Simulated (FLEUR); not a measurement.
# HoSb: which magnetic order is lowest, part 2 of 3

Wanted: the moments of HoSb and the energy of each order that was tried.

FLEUR MaX-R8.1; PBE with U = 6 eV on Ho f; all-electron FLAPW, Dirac cores, scalar-relativistic bands.

So far, largest spin moment in the muffin-tin sphere (μB): step 2 (order 1, typed as ferro +) 4.02.

## (3) Run 2 (antiferro q=(0,1/2,1/2) +-)

Reversing part of the moments tests the sign of the couplings between them.

This order needs a doubled cell of 4 atoms. The mesh is halved along the doubled vector, so that both cells sample the same points. The k list default-1 (kpts.xml, not shown) is a Γ-centred 6×3×6 mesh.

inp.xml reads:

```
<?xml version="1.0" encoding="UTF-8" standalone="no"?>
<fleurInput fleurInputVersion="0.39">
   <comment>
      HoSb
   </comment>
   <calculationSetup>
      <cutoffs Kmax="3.6" Gmax="10.8" GmaxXC="10.8" numbands="0"/>
      <scfLoop itmax="130" minDistance="0.0001" maxIterBroyd="15" imix="Anderson" alpha="0.05" precondParam="0.0" spinf="2.0" sdNocoIR="T"/>
      <coreElectrons ctail="T" frcor="F" kcrel="0" coretail_lmax="0"/>
      <xcFunctional name="pbe" relativisticCorrections="F"/>
      <magnetism jspins="2"/>
      <soc l_soc="F" theta="0.0" phi="0.0" spav="F"/>
      <expertModes spex="0" secvar="F"/>
      <geometryOptimization l_f="F" forcealpha="1.0" forcemix="BFGS" epsdisp="0.00001" epsforce="0.00001"/>
      <ldaU l_linMix="F" mixParam="0.05" spinf="1.0"/>
   </calculationSetup>
   <cell>
      <bzIntegration valenceElectrons="72.0" mode="hist" fermiSmearingEnergy="0.00293995">
         <kPointListSelection listName="default-1"/>
         <xi:include xmlns:xi="http://www.w3.org/2001/XInclude" href="kpts.xml"> </xi:include>
      </bzIntegration>
      <xi:include xmlns:xi="http://www.w3.org/2001/XInclude" href="sym.xml"> </xi:include>
      <bulkLattice scale="1.0">
         <bravaisMatrix>
            <row-1>    0.0000000000000000     5.7920105718989996     5.7920105718989996</row-1>
            <row-2>   11.5840211437979992     0.0000000000000000    11.5840211437979992</row-2>
            <row-3>   11.5840211437979992     5.7920105718989996     5.7920105718989996</row-3>
         </bravaisMatrix>
      </bulkLattice>
   </cell>
   <atomSpecies>
      <species name="Holmium (H4.000" element="Ho" atomicNumber="67">
         <mtSphere radius="2.8" gridPoints="925" logIncrement="0.014"/>
         <atomicCutoffs lmax="10" lnonsphr="8"/>
         <electronConfig flipSpins="F">
            <coreConfig>(1s1/2) (2s1/2) (2p1/2) (2p3/2) (3s1/2) (3p1/2) (3p3/2) (4s1/2) (3d3/2) (3d5/2) (4p1/2) (4p3/2) (4d3/2) (4d5/2)</coreConfig>
            <valenceConfig>(5s1/2) (5p1/2) (5p3/2) (6s1/2) (4f5/2) (4f7/2)</valenceConfig>
            <stateOccupation state="(4f5/2)" spinUp="3.0" spinDown="1.7142857142857"/>
            <stateOccupation state="(4f7/2)" spinUp="4.0" spinDown="2.2857142857143"/>
         </electronConfig>
         <energyParameters s="6" p="6" d="5" f="4"/>
         <ldaU l="3" U="6.0" J="0.0" l_amf="F"/>
         <lo type="SCLO" l="0" n="5" eDeriv="0"/>
         <lo type="SCLO" l="1" n="5" eDeriv="0"/>
      </species>
      <species name="Holmium (H-4.000" element="Ho" atomicNumber="67">
         <mtSphere radius="2.8" gridPoints="925" logIncrement="0.014"/>
         <atomicCutoffs lmax="10" lnonsphr="8"/>
         <electronConfig flipSpins="F">
            <coreConfig>(1s1/2) (2s1/2) (2p1/2) (2p3/2) (3s1/2) (3p1/2) (3p3/2) (4s1/2) (3d3/2) (3d5/2) (4p1/2) (4p3/2) (4d3/2) (4d5/2)</coreConfig>
            <valenceConfig>(5s1/2) (5p1/2) (5p3/2) (6s1/2) (4f5/2) (4f7/2)</valenceConfig>
            <stateOccupation state="(4f5/2)" spinUp="1.7142857142857" spinDown="3.0"/>
            <stateOccupation state="(4f7/2)" spinUp="2.2857142857143" spinDown="4.0"/>
         </electronConfig>
         <energyParameters s="6" p="6" d="5" f="4"/>
         <ldaU l="3" U="6.0" J="0.0" l_amf="F"/>
         <lo type="SCLO" l="0" n="5" eDeriv="0"/>
         <lo type="SCLO" l="1" n="5" eDeriv="0"/>
      </species>
      <species name="Antimony (Sb)" element="Sb" atomicNumber="51">
         <mtSphere radius="2.8" gridPoints="925" logIncrement="0.014"/>
         <atomicCutoffs lmax="10" lnonsphr="8"/>
         <electronConfig flipSpins="F">
            <coreConfig>(1s1/2) (2s1/2) (2p1/2) (2p3/2) (3s1/2) (3p1/2) (3p3/2) (4s1/2) (3d3/2) (3d5/2) (4p1/2) (4p3/2)</coreConfig>
            <valenceConfig>(5s1/2) (4d3/2) (4d5/2) (5p1/2) (5p3/2)</valenceConfig>
            <stateOccupation state="(5p1/2)" spinUp="0.500000" spinDown="0.500000"/>
            <stateOccupation state="(5p3/2)" spinUp="1.000000" spinDown="1.000000"/>
         </electronConfig>
         <energyParameters s="5" p="5" d="5" f="4"/>
         <lo type="SCLO" l="2" n="4" eDeriv="0"/>
      </species>
   </atomSpecies>
   <atomGroups>
      <atomGroup species="Holmium (H4.000">
         <relPos label="                   1">.0000000000 .0000000000 .0000000000</relPos>
         <force calculate="T" relaxXYZ="TTT"/>
      </atomGroup>
      <atomGroup species="Holmium (H-4.000">
         <relPos label="                   2">.0000000000 1.000/2.000 .0000000000</relPos>
         <force calculate="T" relaxXYZ="TTT"/>
      </atomGroup>
      <atomGroup species="Antimony (Sb)">
         <relPos label="                   3">1.000/2.000 .0000000000 1.000/2.000</relPos>
         <force calculate="T" relaxXYZ="TTT"/>
      </atomGroup>
      <atomGroup species="Antimony (Sb)">
         <relPos label="                   4">1.000/2.000 1.000/2.000 1.000/2.000</relPos>
         <force calculate="T" relaxXYZ="TTT"/>
      </atomGroup>
   </atomGroups>
   <output dos="F" band="F" slice="F">
      <bandDOS minEnergy="-.5*Htr" maxEnergy="0.5*Htr" sigma="0.015" storeEVData="T"/>
      <plotting iplot="0" polar="F">
         <plot TwoD="T" vec1="  1.0  0.0  0.0" vec2="  0.0  1.0  0.0" vec3="  0.0  0.0  1.0" zero="  0.0  0.0  0.0" file="plot"/>
      </plotting>
      <moessbauerParams electricFieldGradient="F" isomerShift="F" coreHyperfine="F" valenceHyperfine="F"/>
   </output>
</fleurInput>
```

crystal.txt reads:

```
HoSb
&input film=F cartesian=F /
0.00000000000  3.06500000000  3.06500000000
6.13000000000  0.00000000000  6.13000000000
6.13000000000  3.06500000000  3.06500000000
1.8897261246
1.0 1.0 1.0

4
67 0.00000000000  0.00000000000  0.00000000000 : 4.000
67 0.00000000000  0.50000000000  0.00000000000 : -4.000
51 0.50000000000  0.00000000000  0.50000000000
51 0.50000000000  0.50000000000  0.50000000000

&kpt div1=6 div2=3 div3=6 gamma=T /
```

Launch:

```console
> OMP_NUM_THREADS=1 inpgen -f crystal.txt > inpgen.log  # inp.xml is then edited as shown
> OMP_NUM_THREADS=1 mpirun -n 4 fleur_MPI > fleur.log
```

The program printed:

```text
[banner, memory and clock lines left out]
Welcome to FLEUR        (www.flapw.de)
      MaX-Release 8.1          (www.max-centre.eu)

 ========== k-point set info ==========
 Selected k-point list: default-1
 k-point list type: mesh
 0 x 0 x 0
 Number of k points: 36

 ------------Calculation Setup---------------------------
 Number of PE/node        :            4
 Number of OMP-threads    :            1
 k-points in parallel     :            4
 pe's per k-point         :            1
 No of k-point loops      :            9
 Eigenvalue solver        :       lapack
 Number of basis functions:          673
 Approximate size of matrices (H+S) per k-point:         0.007 GB
 Iteration:     1   Distance:      46.31544271 me/bohr^3
 Iteration:     2   Distance:      43.21180828 me/bohr^3
 Iteration:     3   Distance:      40.09780158 me/bohr^3
 Iteration:     4   Distance:     101.41026969 me/bohr^3
 Iteration:     5   Distance:      26.48025141 me/bohr^3
 Iteration:     6   Distance:      37.28433467 me/bohr^3
 Iteration:     7   Distance:      13.02746434 me/bohr^3
 Iteration:     8   Distance:       3.84926249 me/bohr^3
 Iteration:     9   Distance:       3.51289765 me/bohr^3
 Iteration:    10   Distance:       4.53887684 me/bohr^3
 Iteration:    11   Distance:       3.90434215 me/bohr^3
 Iteration:    12   Distance:       3.25810525 me/bohr^3
 Iteration:    13   Distance:       2.93047732 me/bohr^3
 Iteration:    14   Distance:       2.90619723 me/bohr^3
 Iteration:    15   Distance:       2.48048129 me/bohr^3
 Iteration:    16   Distance:       2.39495321 me/bohr^3
 Iteration:    17   Distance:       1.63829451 me/bohr^3
 Iteration:    18   Distance:       1.25131061 me/bohr^3
 Iteration:    19   Distance:       0.27964031 me/bohr^3
 Iteration:    20   Distance:       0.08736918 me/bohr^3
 Iteration:    21   Distance:       0.08500168 me/bohr^3
 Iteration:    22   Distance:       0.02348811 me/bohr^3
 Iteration:    23   Distance:       0.00748783 me/bohr^3
 Iteration:    24   Distance:       0.01235528 me/bohr^3
 Iteration:    25   Distance:       0.00115539 me/bohr^3
 Iteration:    26   Distance:       0.00121251 me/bohr^3
 Iteration:    27   Distance:       0.00064370 me/bohr^3
 Iteration:    28   Distance:       0.00017578 me/bohr^3
 Iteration:    29   Distance:       0.00003808 me/bohr^3

 ********************************************************************
 Run finished successfully
 Stop message:
   all done
 ********************************************************************

--- out.xml (last complete iteration) ---
<iteration numberForCurrentRun="   29" overallNumber="   29">
         [... left out ...]
         <bandgap value="0.1070564573" units="eV"/>
         <sumValenceSingleParticleEnergies value="-26.0535067805" units="Htr"/>
         <FermiEnergy value="0.2747965385" units="Htr"/>
         <valenceDensity>
            <mtCharges spin="1">
               <mtCharge atomType="1" total="11.5509717" s="1.0947553" p="3.0285362" d="0.4389547" f="6.9860990"/>
               <mtCharge atomType="2" total="7.5295462" s="1.0887849" p="3.0174959" d="0.3841018" f="3.0365733"/>
               <mtCharge atomType="3" total="6.9247700" s="0.7330249" p="1.1769152" d="5.0068109" f="0.0059972"/>
               <mtCharge atomType="4" total="6.9128365" s="0.7318963" p="1.1647580" d="5.0078930" f="0.0061842"/>
            </mtCharges>
            <mtCharges spin="2">
               <mtCharge atomType="1" total="7.5295460" s="1.0887849" p="3.0174959" d="0.3841017" f="3.0365732"/>
               <mtCharge atomType="2" total="11.5509718" s="1.0947554" p="3.0285363" d="0.4389548" f="6.9860990"/>
               <mtCharge atomType="3" total="6.9128365" s="0.7318963" p="1.1647580" d="5.0078930" f="0.0061842"/>
               <mtCharge atomType="4" total="6.9247700" s="0.7330249" p="1.1769152" d="5.0068109" f="0.0059972"/>
            </mtCharges>
            <spinDependentCharge spin="1" total="36.0000000" interstitial="3.0818756" mtSpheres="32.9181244"/>
            <spinDependentCharge spin="2" total="36.0000000" interstitial="3.0818757" mtSpheres="32.9181243"/>
            <totalCharge value="72.0000000000"/>
         </valenceDensity>
         [... left out ...]
         <magneticMomentsInMTSpheres units="muBohr">
            <globalMagMoment atomType="1" vec="0.00000   0.00000   4.02143"/>
            <localMagMoment atomType="1" vec="0.00000   0.00000   4.02143"/>
            <globalMagMoment atomType="2" vec="0.00000   0.00000  -4.02143"/>
            <localMagMoment atomType="2" vec="0.00000   0.00000  -4.02143"/>
            <globalMagMoment atomType="3" vec="0.00000   0.00000   0.01193"/>
            <localMagMoment atomType="3" vec="0.00000   0.00000   0.01193"/>
            <globalMagMoment atomType="4" vec="0.00000   0.00000  -0.01193"/>
            <localMagMoment atomType="4" vec="0.00000   0.00000  -0.01193"/>
         </magneticMomentsInMTSpheres>
         [... left out ...]
         <totalEnergy value="   -38224.5347731016" units="Htr">
            <sumOfEigenvalues value="   -23357.2791338969">
               <coreElectrons value="-23331.2256271163"/>
               <valenceElectrons value="-26.0535067805"/>
            </sumOfEigenvalues>
            <densityCoulombPotentialIntegral value="-63676.3204390411"/>
            <densityEffectivePotentialIntegral value="-64833.0200823703"/>
            <chargeDenXCDenIntegral value="-885.2815803132"/>
            <FockExchangeEnergyValence value="0.0000000000"/>
            <FockExchangeEnergyCore value="0.0000000000"/>
         [... left out ...]
            <dftUCorrection value="-2.1934118054"/>
            <tkbTimesEntropy value="0.0006473239"/>
            <freeEnergy value="-38224.5354204254"/>
            <extrapolationTo0K value="-38224.5350967635"/>
         </totalEnergy>
         [... left out ...]
         <ldaUDensityMatrixConvergence>
            <distance spin="1" distance="0.000001"/>
            <distance spin="2" distance="0.000001"/>
         </ldaUDensityMatrixConvergence>
         <densityConvergence units="me/bohr^3">
            <chargeDensity spin="1" distance="0.0000205164"/>
            <chargeDensity spin="2" distance="0.0000195620"/>
            <overallChargeDensity distance="0.0000380829"/>
            <spinDensity distance="0.0000125253"/>
         </densityConvergence>
      </iteration>
```

Elapsed: 2.2 min, on 4 MPI ranks of Intel Xeon 6975P-C (Granite Rapids), shared host; peak memory 0.57 GiB.

Spin moment in the muffin-tin sphere by atom:

| atom | spin moment in the muffin-tin sphere (μB) |
| --- | --- |
| Ho1 | 4.02 |
| Ho2 | -4.02 |
| Sb3 | 0.01 |
| Sb4 | -0.01 |

This step gave:

| Property | Result |
| --- | --- |
| free energy | -1040142.5974 eV |
| program's band gap on this mesh (in a metal only a level spacing) | 0.1071 eV |
| magnetization | 0 μB |
| final state | antiferromagnetic |

It lies level with the first start, and its largest moment is 4.02 μB against 4.02 μB.

## (4) Run 3 (antiferro q=(0,0,1/2) +-)

Reversing part of the moments tests the sign of the couplings between them.

The cell is doubled to 4 atoms to hold this order. The mesh is halved along the doubled vector, so that both cells sample the same points. The k list default-1 (kpts.xml, not shown) is a Γ-centred 6×6×3 mesh.

Edit inp.xml of step 3 so:

```diff
@@ -25,4 +25,4 @@
             <row-1>    0.0000000000000000     5.7920105718989996     5.7920105718989996</row-1>
-            <row-2>   11.5840211437979992     0.0000000000000000    11.5840211437979992</row-2>
-            <row-3>   11.5840211437979992     5.7920105718989996     5.7920105718989996</row-3>
+            <row-2>    5.7920105718989996     0.0000000000000000     5.7920105718989996</row-2>
+            <row-3>   11.5840211437979992    11.5840211437979992     0.0000000000000000</row-3>
          </bravaisMatrix>
@@ -78,3 +78,3 @@
       <atomGroup species="Holmium (H-4.000">
-         <relPos label="                   2">.0000000000 1.000/2.000 .0000000000</relPos>
+         <relPos label="                   2">.0000000000 .0000000000 1.000/2.000</relPos>
          <force calculate="T" relaxXYZ="TTT"/>
@@ -82,7 +82,4 @@
       <atomGroup species="Antimony (Sb)">
-         <relPos label="                   3">1.000/2.000 .0000000000 1.000/2.000</relPos>
-         <force calculate="T" relaxXYZ="TTT"/>
-      </atomGroup>
-      <atomGroup species="Antimony (Sb)">
-         <relPos label="                   4">1.000/2.000 1.000/2.000 1.000/2.000</relPos>
+         <relPos label="                   3">1.000/2.000 1.000/2.000 1.000/4.000</relPos>
+         <relPos label="                   4">1.000/2.000 1.000/2.000 -1.000/4.000</relPos>
          <force calculate="T" relaxXYZ="TTT"/>
```

crystal.txt reads:

```
HoSb
&input film=F cartesian=F /
0.00000000000  3.06500000000  3.06500000000
3.06500000000  0.00000000000  3.06500000000
6.13000000000  6.13000000000  0.00000000000
1.8897261246
1.0 1.0 1.0

4
67 0.00000000000  0.00000000000  0.00000000000 : 4.000
67 0.00000000000  0.00000000000  0.50000000000 : -4.000
51 0.50000000000  0.50000000000  0.25000000000
51 0.50000000000  0.50000000000  0.75000000000

&kpt div1=6 div2=6 div3=3 gamma=T /
```

The program printed:

```text
[banner, memory and clock lines left out]
Welcome to FLEUR        (www.flapw.de)
      MaX-Release 8.1          (www.max-centre.eu)

 ========== k-point set info ==========
 Selected k-point list: default-1
 k-point list type: mesh
 0 x 0 x 0
 Number of k points: 36

 [... set-up left out ...]
 Iteration:     1   Distance:      46.31588559 me/bohr^3
 Iteration:     2   Distance:      43.21957677 me/bohr^3
 Iteration:     3   Distance:      40.10742702 me/bohr^3
 Iteration:     4   Distance:     101.53654430 me/bohr^3
 Iteration:     5   Distance:      26.38844907 me/bohr^3
[...]
[... left out ...]
            <freeEnergy value="-38224.5355213506"/>
            <extrapolationTo0K value="-38224.5351988242"/>
         </totalEnergy>
         [... left out ...]
         <ldaUDensityMatrixConvergence>
            <distance spin="1" distance="0.000003"/>
            <distance spin="2" distance="0.000003"/>
         </ldaUDensityMatrixConvergence>
         <densityConvergence units="me/bohr^3">
            <chargeDensity spin="1" distance="0.0000284550"/>
            <chargeDensity spin="2" distance="0.0000247815"/>
            <overallChargeDensity distance="0.0000316941"/>
            <spinDensity distance="0.0000429314"/>
         </densityConvergence>
      </iteration>
```

It took 3.1 min on 4 MPI ranks; peak memory 0.56 GiB.

Spin moment in the muffin-tin sphere by atom:

| atom | spin moment in the muffin-tin sphere (μB) |
| --- | --- |
| Ho1 | 4.03 |
| Ho2 | -4.03 |
| Sb3 | 0.00 |
| Sb4 | 0.00 |

This step gave:

| Quantity | Value |
| --- | --- |
| free energy | -1040142.6001 eV |
| program's band gap on this mesh (in a metal only a level spacing) | 0.1290 eV |
| magnetization | 0 μB |
| final state | antiferromagnetic |

It lies 1.37 meV a seeded atom under the first start, and its largest moment is 4.03 μB against 4.02 μB.

## (5) The states side by side

Free energies are divided by the number of seeded atoms, so that cells of unlike size compare. Wavevectors q in the names are fractions of the primitive cell's reciprocal vectors.

Orders:

| start | final state | typed order kept | energy over the lowest (meV a seeded atom) | largest sphere moment (μB) | net moment (μB a primitive cell) | mesh matched | CPU time (s) |
| --- | --- | --- | --- | --- | --- | --- | --- |
| ferro + | ferromagnetic | yes | 1.367 | 4.018 | 4.005 | yes | 85.8 |
| antiferro q=(0,1/2,1/2) +- | antiferromagnetic | yes | 1.373 | 4.021 | 0 | yes | 536 |
| antiferro q=(0,0,1/2) +- | antiferromagnetic | yes | 0 | 4.034 | 0 | yes | 750.7 |

(Continued in part 3 of 3.)

[Logs and program files are shortened in this print: banners, set-up blocks, solver, clock and traceback lines can be left out without a mark of their own.]

[Logs are printed without paths, hosts, clocks, repeated set-up lines and the standing remarks that a program may print on its own settings, such as how far it seeks lower states.]

[Hosts, paths, dates, database ids (printed as entryN), source tags and the programs' standing remarks are cut or masked in the printed files.]

[Where a cell is said to come from a database of computed structures, the database is the Materials Project.]
